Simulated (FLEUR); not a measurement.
# How the basis cutoff moves the magnetism of TbIn3, part 2 of 2

Wanted: the cheapest choice of the basis cutoff that holds the magnetic results of TbIn3.

FLEUR MaX-R8.1; PBE with U = 6 eV on Tb f; all-electron FLAPW, Dirac cores, scalar-relativistic bands.

So far, largest spin moment in the muffin-tin sphere (μB): step 2 (rung 1 (Kmax 2.16 1/bohr), start ferro +) 5.45; step 3 (kmax 2.7 1/bohr, gmax 8.1 1/bohr) 5.95; step 4 (kmax 3.24 1/bohr, gmax 9.7 1/bohr) 6.02; step 5 (kmax 3.78 1/bohr, gmax 11.3 1/bohr) 6.04.

## 6. Rung 5 (Kmax 4.32 1/bohr), start ferro +

inp.xml reads:

```
<?xml version="1.0" encoding="UTF-8" standalone="no"?>
<fleurInput fleurInputVersion="0.39">
   <comment>
      TbIn3
   </comment>
   <calculationSetup>
      <cutoffs Kmax="4.32" Gmax="13.0" GmaxXC="13.0" numbands="0"/>
      <scfLoop itmax="130" minDistance="0.0001" maxIterBroyd="15" imix="Anderson" alpha="0.05" precondParam="0.0" spinf="2.0" sdNocoIR="T"/>
      <coreElectrons ctail="T" frcor="F" kcrel="0" coretail_lmax="0"/>
      <xcFunctional name="pbe" relativisticCorrections="F"/>
      <magnetism jspins="2"/>
      <soc l_soc="F" theta="0.0" phi="0.0" spav="F"/>
      <expertModes spex="0" secvar="F"/>
      <geometryOptimization l_f="F" forcealpha="1.0" forcemix="BFGS" epsdisp="0.00001" epsforce="0.00001"/>
      <ldaU l_linMix="F" mixParam="0.05" spinf="1.0"/>
   </calculationSetup>
   <cell>
      <bzIntegration valenceElectrons="58.0" mode="hist" fermiSmearingEnergy="0.00183747">
         <kPointListSelection listName="default-1"/>
         <xi:include xmlns:xi="http://www.w3.org/2001/XInclude" href="kpts.xml"> </xi:include>
      </bzIntegration>
      <xi:include xmlns:xi="http://www.w3.org/2001/XInclude" href="sym.xml"> </xi:include>
      <bulkLattice scale="1.0">
         <bravaisMatrix>
            <row-1>    8.6730870214641591     0.0000000000000000     0.0000000000000000</row-1>
            <row-2>    0.0000000000000000     8.6730870214641591     0.0000000000000000</row-2>
            <row-3>    0.0000000000000000     0.0000000000000000     8.6730870214641591</row-3>
         </bravaisMatrix>
      </bulkLattice>
   </cell>
   <atomSpecies>
      <species name="Terbium (T6.001" element="Tb" atomicNumber="65">
         <mtSphere radius="2.8" gridPoints="925" logIncrement="0.014"/>
         <atomicCutoffs lmax="10" lnonsphr="8"/>
         <electronConfig flipSpins="F">
            <coreConfig>(1s1/2) (2s1/2) (2p1/2) (2p3/2) (3s1/2) (3p1/2) (3p3/2) (4s1/2) (3d3/2) (3d5/2) (4p1/2) (4p3/2) (4d3/2) (4d5/2)</coreConfig>
            <valenceConfig>(5s1/2) (5p1/2) (5p3/2) (6s1/2) (4f5/2) (4f7/2)</valenceConfig>
            <stateOccupation state="(4f5/2)" spinUp="3.0" spinDown="0.8571428571429"/>
            <stateOccupation state="(4f7/2)" spinUp="4.0" spinDown="1.1428571428571"/>
         </electronConfig>
         <energyParameters s="6" p="6" d="5" f="4"/>
         <ldaU l="3" U="6.0" J="0.0" l_amf="F"/>
         <lo type="SCLO" l="0" n="5" eDeriv="0"/>
         <lo type="SCLO" l="1" n="5" eDeriv="0"/>
      </species>
      <species name="Indium (In)" element="In" atomicNumber="49">
         <mtSphere radius="2.8" gridPoints="925" logIncrement="0.014"/>
         <atomicCutoffs lmax="10" lnonsphr="8"/>
         <electronConfig flipSpins="F">
            <coreConfig>(1s1/2) (2s1/2) (2p1/2) (2p3/2) (3s1/2) (3p1/2) (3p3/2) (4s1/2) (3d3/2) (3d5/2) (4p1/2) (4p3/2)</coreConfig>
            <valenceConfig>(5s1/2) (4d3/2) (4d5/2) (5p1/2) (5p3/2)</valenceConfig>
            <stateOccupation state="(5p1/2)" spinUp="0.166667" spinDown="0.166667"/>
            <stateOccupation state="(5p3/2)" spinUp="0.333333" spinDown="0.333333"/>
         </electronConfig>
         <energyParameters s="5" p="5" d="5" f="4"/>
         <lo type="SCLO" l="2" n="4" eDeriv="0"/>
      </species>
   </atomSpecies>
   <atomGroups>
      <atomGroup species="Terbium (T6.001">
         <relPos label="                   1">.0000000000 .0000000000 .0000000000</relPos>
         <force calculate="T" relaxXYZ="TTT"/>
      </atomGroup>
      <atomGroup species="Indium (In)">
         <relPos label="                   2">.0000000000 1.000/2.000 1.000/2.000</relPos>
         <relPos label="                   3">1.000/2.000 .0000000000 1.000/2.000</relPos>
         <relPos label="                   4">1.000/2.000 1.000/2.000 .0000000000</relPos>
         <force calculate="T" relaxXYZ="TTT"/>
      </atomGroup>
   </atomGroups>
   <output dos="F" band="F" slice="F">
      <bandDOS minEnergy="-.5*Htr" maxEnergy="0.5*Htr" sigma="0.015" storeEVData="T"/>
      <plotting iplot="0" polar="F">
         <plot TwoD="T" vec1="  1.0  0.0  0.0" vec2="  0.0  1.0  0.0" vec3="  0.0  0.0  1.0" zero="  0.0  0.0  0.0" file="plot"/>
      </plotting>
      <moessbauerParams electricFieldGradient="F" isomerShift="F" coreHyperfine="F" valenceHyperfine="F"/>
   </output>
</fleurInput>
```

crystal.txt reads:

```
TbIn3
&input film=F cartesian=F /
4.58960000000  0.00000000000  0.00000000000
0.00000000000  4.58960000000  0.00000000000
0.00000000000  0.00000000000  4.58960000000
1.8897261246
1.0 1.0 1.0

4
65 0.00000000000  0.00000000000  0.00000000000 : 6.001
49 0.00000000000  0.50000000000  0.50000000000
49 0.50000000000  0.00000000000  0.50000000000
49 0.50000000000  0.50000000000  0.00000000000

&kpt div1=6 div2=6 div3=6 gamma=T /
```

Started as:

```bash
$ OMP_NUM_THREADS=1 inpgen -f crystal.txt > inpgen.log  # inp.xml is then edited as shown
$ OMP_NUM_THREADS=1 mpirun -n 4 fleur_MPI > fleur.log
```

Output:

```text
[banner, memory and clock lines left out]
Welcome to FLEUR        (www.flapw.de)
      MaX-Release 8.1          (www.max-centre.eu)

 ========== k-point set info ==========
 Selected k-point list: default-1
 k-point list type: mesh
 6 x 6 x 6
 Number of k points: 20

 [... set-up left out ...]
 no density matrix found ... skipping LDA+U
 Reset of history
 Iteration:     1   Distance:      41.78856584 me/bohr^3
 Iteration:     2   Distance:      33.53947981 me/bohr^3
 Iteration:     3   Distance:      33.89855276 me/bohr^3
 Iteration:     4   Distance:      77.20090532 me/bohr^3
[...]
[... left out ...]
            <freeEnergy value="-29369.0094388307"/>
            <extrapolationTo0K value="-29369.0080593257"/>
         </totalEnergy>
         [... left out ...]
         <ldaUDensityMatrixConvergence>
            <distance spin="1" distance="0.000000"/>
            <distance spin="2" distance="0.000000"/>
         </ldaUDensityMatrixConvergence>
         <densityConvergence units="me/bohr^3">
            <chargeDensity spin="1" distance="0.0000094960"/>
            <chargeDensity spin="2" distance="0.0000080581"/>
            <overallChargeDensity distance="0.0000079043"/>
            <spinDensity distance="0.0000157396"/>
         </densityConvergence>
      </iteration>
```

Wall time 4.9 min (4 MPI ranks of Arm Neoverse N1, shared host); peak memory 0.37 GiB; 20 min of CPU time.

Numbers from this step:

```yaml
free_energy: -799171.4595 eV
program_s_band_gap_on_this_mesh_in_a_metal_only_a_level_spacing: 0.004501 eV
magnetization: 6.007 μB
final_state: ferromagnetic
largest_moment: 6.042 μB
```

The largest moment is that of rung 4, at 2.1 times its CPU time.

## 7. Side by side

Ladder, by row:

| rung | Kmax (1/bohr) | state from the first start | moment, first (μB) | CPU time (s), all starts |
| --- | --- | --- | --- | --- |
| 1 | 2.16 | ferromagnetic | 5.452 | 174.7 |
| 2 | 2.7 | ferromagnetic | 5.948 | 221.4 |
| 3 | 3.24 | ferromagnetic | 6.022 | 332.1 |
| 4 | 3.78 | ferromagnetic | 6.038 | 577.1 |
| 5 | 4.32 | ferromagnetic | 6.042 | 1184 |

## 8. Results

```
range of the moment in the table, first start             : 5.45 to 6.04 μB
range of CPU time                                         : 2.9 min to 20 min
first rung from which all stay within 0.03 μB of the last : 3
```

**Reading.** From rung 3 on the result stays within 0.020 μB of the last rung, inside the margin of 0.03 μB set for it, at 28 % of the last rung's cost. Only the parallel order fits this cell, so the ladder says nothing of other orders. Open f shells have many stationary orbital fillings, so the state need not be the lowest, and spin-only moments miss the orbital part.

[Logs and program files are shortened in this print: banners, set-up blocks, solver, clock and traceback lines can be left out without a mark of their own.]

[Logs are printed without paths, hosts, clocks, repeated set-up lines and the standing remarks that a program may print on its own settings, such as how far it seeks lower states.]

[Hosts, paths, dates, database ids (printed as entryN), source tags and the programs' standing remarks are cut or masked in the printed files.]

[Where a cell is said to come from a database of computed structures, the database is the Materials Project.]
